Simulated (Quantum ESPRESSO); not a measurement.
# Bands by layer and vacuum level of monolayer SiS2, part 2 of 2

How far below the vacuum do the levels of monolayer SiS2 lie, and where along the normal do they sit?

Quantum ESPRESSO 7.5; DFT, PBEsol, plane waves, ultrasoft GBRV pseudopotentials, scalar-relativistic.

So far, gap on the k-mesh (eV): step 2 (relaxing the atoms) 3.36; step 3 (self-consistent run) 3.35.

## (6) Bands by layer

The bands are solved at chosen points on the fixed potential, and their plane-wave coefficients give each state's share by layer.

bands.in reads:

```
&control
  calculation = 'bands'
  prefix = 'pes'
  outdir = './tmp'
  pseudo_dir = './pp'
  verbosity = 'high'
/
&system
  ibrav = 0
  nat = 12
  ntyp = 2
  ecutwfc = 40.0
  ecutrho = 200.0
  occupations = 'smearing'
  nbnd = 49
  smearing = 'fd'
  degauss = 0.00147
/
&electrons
  conv_thr = 7.2e-08
  mixing_beta = 0.3
  electron_maxstep = 120
  mixing_mode = 'local-TF'
  diago_full_acc = .true.
/
ATOMIC_SPECIES
S 32.0600 s_pbesol_v1.4.uspp.F.UPF
Si 28.0850 si_pbesol_v1.uspp.F.UPF
CELL_PARAMETERS angstrom
 7.946856280 0.000000000 0.000000000
 0.000000000 5.879569040 0.000000000
 0.000000000 0.000000000 18.019178750
ATOMIC_POSITIONS crystal
S 0.354614490 0.654721360 0.583939250
S 0.145385510 0.154721360 0.583939250
S 0.896099960 0.689835050 0.576957830
S 0.603900040 0.189835050 0.576957830
Si 0.135631020 0.815584500 0.540112720
Si 0.364368980 0.315584500 0.540112720
Si 0.635630810 0.153015720 0.459887400
Si 0.864369190 0.653015720 0.459887400
S 0.396100020 0.278768190 0.423042150
S 0.103899980 0.778768190 0.423042150
S 0.854614510 0.313881380 0.416060650
S 0.645385490 0.813881380 0.416060650
K_POINTS crystal
36
 0.50000000 0.00000000 0.00000000 1
 0.43750000 0.00000000 0.00000000 1
 0.37500000 0.00000000 0.00000000 1
 0.31250000 0.00000000 0.00000000 1
 0.25000000 0.00000000 0.00000000 1
 0.18750000 0.00000000 0.00000000 1
 ! [... 28 more points ...]
 0.50000000 0.10000000 0.00000000 1
 0.50000000 0.05000000 0.00000000 1
```

Run with:

```
> OMP_NUM_THREADS=1 mpirun -n 4 pw.x -nk 4 -in bands.in > bands.out
```

Elapsed: 8.1 min, on 4 MPI ranks of Intel Xeon at 2.70GHz, shared host; 33 min of CPU time.

A(k,E), total over k along the path and E. Zero: valence-band maximum.

Values in eV⁻¹, 12 rows by 16 columns, each cell a mean:
```
5.39 5.50 5.65 5.75 5.56 5.07 4.54 4.27 4.30 4.11 3.88 3.76 4.06 4.82 5.31 5.38
4.86 4.68 4.65 4.60 4.68 4.83 4.76 4.41 4.28 4.09 3.87 3.88 3.82 3.91 4.39 4.85
3.73 3.82 3.63 3.47 3.46 3.29 3.03 3.18 3.26 3.46 4.37 4.84 4.72 4.29 3.82 3.68
0.52 0.80 1.10 1.29 1.30 1.47 1.89 2.02 1.99 1.79 1.05 0.64 0.69 0.64 0.52 0.48
0.18 0.19 0.20 0.21 0.21 0.21 0.22 0.24 0.24 0.23 0.21 0.20 0.20 0.19 0.18 0.18
0.25 0.25 0.26 0.27 0.27 0.26 0.27 0.28 0.28 0.29 0.29 0.29 0.29 0.28 0.26 0.25
2.44 2.82 3.15 3.25 3.13 2.88 3.15 3.40 3.42 3.36 3.29 3.25 3.08 2.85 2.67 2.43
5.80 5.18 4.63 4.41 4.58 4.85 4.39 3.74 3.64 3.89 4.02 4.07 4.27 4.67 5.24 5.82
3.18 3.76 4.40 4.79 4.76 4.71 4.84 5.22 5.29 5.10 5.03 5.00 4.69 4.08 3.50 3.13
3.39 2.98 2.28 1.82 1.93 2.26 2.60 2.88 2.91 2.81 2.69 2.65 2.83 3.21 3.39 3.43
3.33 3.42 3.70 3.90 3.77 3.45 3.15 2.95 2.93 3.04 3.15 3.20 3.28 3.34 3.35 3.34
2.04 2.01 1.94 1.88 1.80 1.43 1.06 0.90 0.87 1.00 1.20 1.31 1.60 1.88 1.99 2.04
```
Columns: k along the path (Å⁻¹) from 0 to 1.86; rows upwards: E (eV) from -5.62 to 6.79.

A(k,E), top over k along the path and E. Zero: valence-band maximum.

Ten even steps from '_' (0.05 eV⁻¹) to '@' (1.99 eV⁻¹), each cell a mean:
```
%%%%%%####************************######****++++========++++******####%%%%
********####%%%%%%%%##****++++==========++++++++++++++++++****########****
******##********####********************++++++++**********++++======++****
++====----==--------==++++****++++======++++==--::........--==++++++++++++
++++******++++==========--------------------==++**##%%####**++++++++++++++
::::::::::----======================--========++====------==------::::::::
______________........______....::::::::::....____________________________
__________________________________________________________________________
__________________________________________________________________________
__________________________________________________________________________
__________________________________________________________________________
............................................::::::::::::::::::::..........
****####%%%%%%%%%%%%%%%%%%@@@@@@@@@@@@@@%%%%%%##########********######****
############################**++==========++++++********************######
@@@@@@%%%%####**************################****++++++++++**##%%@@@@@@@@@@
========++**##%%%%%%%%######******##########%%%%%%@@@@%%%%##**++==========
--------------::::::::::----==++++==================================------
--------::::::......::::--------============----::::::::::::------==------
++++++++++++++++++++========--------------======++++++++++++++======++++++
------====++++++++++++============================================--------
------::::....................______________________________......::::----
::::::::--------------::::::..................::::::::::------------::::::
```
Columns: k along the path (Å⁻¹) from 0 to 1.86; rows upwards: E (eV) from -5.62 to 6.79.

A(k,E), middle over k along the path and E. Zero: valence-band maximum.

Values in eV⁻¹, 12 rows by 16 columns, each cell a mean:
```
0.78 0.84 0.91 0.95 0.91 0.84 0.82 0.87 0.90 0.87 0.84 0.81 0.82 0.83 0.81 0.78
1.03 0.98 0.98 1.00 1.00 0.98 0.94 0.92 0.92 0.92 0.92 0.95 0.92 0.89 0.95 1.03
0.79 0.77 0.67 0.60 0.60 0.60 0.55 0.54 0.55 0.61 0.83 0.94 0.92 0.86 0.80 0.79
0.11 0.18 0.25 0.28 0.28 0.31 0.38 0.40 0.39 0.35 0.20 0.12 0.13 0.12 0.11 0.10
0.03 0.03 0.03 0.03 0.03 0.03 0.04 0.04 0.04 0.04 0.03 0.03 0.03 0.03 0.03 0.03
0.03 0.03 0.03 0.03 0.03 0.03 0.03 0.03 0.03 0.03 0.03 0.03 0.03 0.03 0.03 0.03
0.19 0.23 0.26 0.27 0.26 0.23 0.24 0.24 0.25 0.25 0.25 0.25 0.23 0.21 0.20 0.19
0.54 0.49 0.45 0.43 0.43 0.44 0.40 0.36 0.35 0.38 0.39 0.40 0.42 0.46 0.50 0.54
0.42 0.48 0.55 0.60 0.60 0.60 0.60 0.61 0.60 0.56 0.53 0.52 0.50 0.46 0.42 0.41
0.50 0.43 0.32 0.25 0.27 0.33 0.39 0.46 0.47 0.47 0.47 0.47 0.47 0.49 0.51 0.51
0.52 0.56 0.63 0.68 0.67 0.66 0.64 0.63 0.62 0.64 0.64 0.64 0.64 0.62 0.57 0.53
0.44 0.43 0.42 0.41 0.38 0.27 0.18 0.13 0.12 0.14 0.16 0.17 0.23 0.32 0.40 0.44
```
Columns: k along the path (Å⁻¹) from 0 to 1.86; rows upwards: E (eV) from -5.62 to 6.79.

Peaks of A(k,E) at the labelled points: for each region the eleven nearest the zero at most, each over 6 % of that point's highest, and the highest may be left out; weight and spread sum the levels within three half widths or 0.3 eV, so near peaks share levels. Peaks of the spectral function, the first 40 of 132 rows:

```csv
point,weight on,E (eV),A (1/eV),weight near the peak,rms spread of levels (eV)
X,total,-4.44,4.801,2,0
X,total,-3.74,5.296,4,0.182
X,total,-3.4,5.312,4,0.182
X,total,-2.72,4.856,2,0
X,total,-1.72,5.972,6,0.178
X,total,-1.38,8.681,6,0.178
X,total,-0.64,8.753,6,0.214
X,total,-0.22,5.376,4,0.202
X,total,4,5.118,4,0.186
X,total,4.36,5.371,4,0.186
X,total,4.94,5.538,4,0.191
X,top,-4.44,1.172,0.476,0
X,top,-3.74,1.481,1.08,0.182
X,top,-3.4,1.388,1.08,0.182
X,top,-2.72,1.385,0.571,0
X,top,-1.72,1.838,1.849,0.177
X,top,-1.38,2.661,1.849,0.177
X,top,-0.64,2.579,1.796,0.216
X,top,-0.22,1.656,1.222,0.202
X,top,4,1.375,1.072,0.186
X,top,4.36,1.435,1.072,0.186
X,top,4.94,1.468,1.068,0.191
X,middle,-4.44,0.818,0.341,0
X,middle,-3.74,0.748,0.577,0.182
X,middle,-3.4,0.792,0.577,0.182
X,middle,-2.72,0.729,0.304,0
X,middle,-1.74,0.807,0.685,0.182
X,middle,-1.4,0.888,0.685,0.182
X,middle,-0.66,0.752,0.34,0.043
X,middle,-0.22,0.394,0.295,0.201
X,middle,4,1.281,0.884,0.182
X,middle,4.36,1.012,0.884,0.182
X,middle,4.96,1.073,0.893,0.188
Γ,total,-5.24,2.977,2,0.123
Γ,total,-4.2,6.031,4,0.178
Γ,total,-3.84,4.095,5,0.297
Γ,total,-3.6,4.25,3,0.163
Γ,total,-2.02,7.586,5,0.222
Γ,total,-1.52,6.602,3,0.059
Γ,total,-0.74,7.205,5,0.217
```

States with weight above 0.08 nearest the zero at X of the zone, within the window kept, -5.9 to 6.8 eV (levels that the program groups as degenerate share a row):

| E (eV) | weight, total | weight, top | weight, middle |
| --- | --- | --- | --- |
| -3.76 | 2.00 | 0.57 | 0.28 |
| -3.39 | 2.00 | 0.51 | 0.30 |
| -2.72 | 2.00 | 0.57 | 0.30 |
| -1.75 | 2.00 | 0.62 | 0.30 |
| -1.44 | 2.00 | 0.62 | 0.22 |
| -1.33 | 2.00 | 0.61 | 0.17 |
| -0.70 | 2.00 | 0.57 | 0.18 |
| -0.61 | 2.00 | 0.60 | 0.16 |
| -0.21 | 2.00 | 0.62 | 0.14 |
| 4.00 | 2.00 | 0.54 | 0.53 |

States with weight above 0.08 nearest the zero at Γ of the zone, within the window kept, -5.9 to 6.8 eV (levels that the program groups as degenerate share a row):

```csv
E (eV),"weight, total","weight, top","weight, middle"
-1.61,1.00,0.29,0.11
-1.52,1.00,0.30,0.12
-1.47,1.00,0.33,0.13
-0.80,1.00,0.30,0.08
-0.74,1.00,0.28,0.11
-0.72,1.00,0.31,0.06
-0.33,1.00,0.30,0.09
-0.30,1.00,0.30,0.08
-0.27,1.00,0.30,0.07
-0.16,1.00,0.29,0.08
```

States with weight above 0.08 nearest the zero at Y of the zone, within the window kept, -5.9 to 6.8 eV (levels that the program groups as degenerate share a row):

```
E (eV)  weight, total  weight, top  weight, middle
 -3.65           2.00         0.46            0.38
 -3.09           2.00         0.54            0.31
 -2.37           2.00         0.55            0.32
 -2.05           2.00         0.62            0.14
 -1.58           2.00         0.62            0.26
 -1.52           2.00         0.59            0.18
 -0.65           2.00         0.60            0.18
 -0.24           2.00         0.60            0.15
 -0.20           2.00         0.64            0.11
  3.35           2.00         0.46            0.41
```

States with weight above 0.08 nearest the zero at S of the zone, within the window kept, -5.9 to 6.8 eV (levels that the program groups as degenerate share a row):

| E (eV) | weight, total | weight, top | weight, middle |
| --- | --- | --- | --- |
| -3.62 | 2.00 | 0.47 | 0.38 |
| -3.50 | 2.00 | 0.50 | 0.40 |
| -2.29 | 2.00 | 0.57 | 0.22 |
| -2.12 | 2.00 | 0.61 | 0.19 |
| -1.81 | 2.00 | 0.64 | 0.20 |
| -1.19 | 2.00 | 0.59 | 0.25 |
| -0.78 | 2.00 | 0.62 | 0.15 |
| -0.32 | 2.00 | 0.60 | 0.16 |
| -0.01 | 2.00 | 0.62 | 0.13 |
| 4.00 | 2.00 | 0.54 | 0.31 |

## (7) Results

```json
{
 "ionisation potential": "6.57 eV",
 "electron affinity (Kohn–Sham)": "3.26 eV"
}
```

The valence top of monolayer SiS2 lies 6.57 eV below the vacuum and the lowest empty level 3.26 eV. The gap on the path is indirect, from a point between S and X to a point between Γ and Y. At 21.2 eV the valence spectrum has its highest listed peaks within 10.1 eV at 0.3 eV (S 3p), 1.6 eV (S 3p), 3.4 eV (S 3p), 3.7 eV (S 3p) and 4.3 eV (S 3p). At 1486.7 eV the valence spectrum has its highest listed peaks within 13 eV at 0.3 eV (S 3p), 1.6 eV (S 3p), 4.3 eV (S 3p), 5.4 eV (S 3s) and 11.7 eV (S 3s). The shell named is the one with most of the intensity, cross sections included, not always the one with most states there. In the main run, from 1486.7 eV towards hard X-rays the S 3s share grows by 21 points, as its cross section falls more slowly with photon energy than those of the shells it gains on. The structure comes from a computed Materials Project entry, not from a measurement. The in-plane lattice is the parent's, not this functional's own, and band edges are sensitive to such strain. Where the k-mesh misses a band edge that the path finds, ionisation potential and affinity are moved to the path's edges (step: bands potential). The affinity uses the Kohn–Sham gap, which is too small, so the true affinity is lower and the true ionisation potential usually higher.

[Logs are printed without paths, hosts, clocks, repeated set-up lines and the standing remarks that a program may print on its own settings, such as how far it seeks lower states.]

[Hosts, paths, dates, database ids (printed as entryN), source tags and the programs' standing remarks are cut or masked in the printed files.]

[Maps of the electrostatic potential energy from the unnamed code leave out the sawtooth potential of an applied field or a dipole correction, so their vacuum need not be flat; work functions include it.]
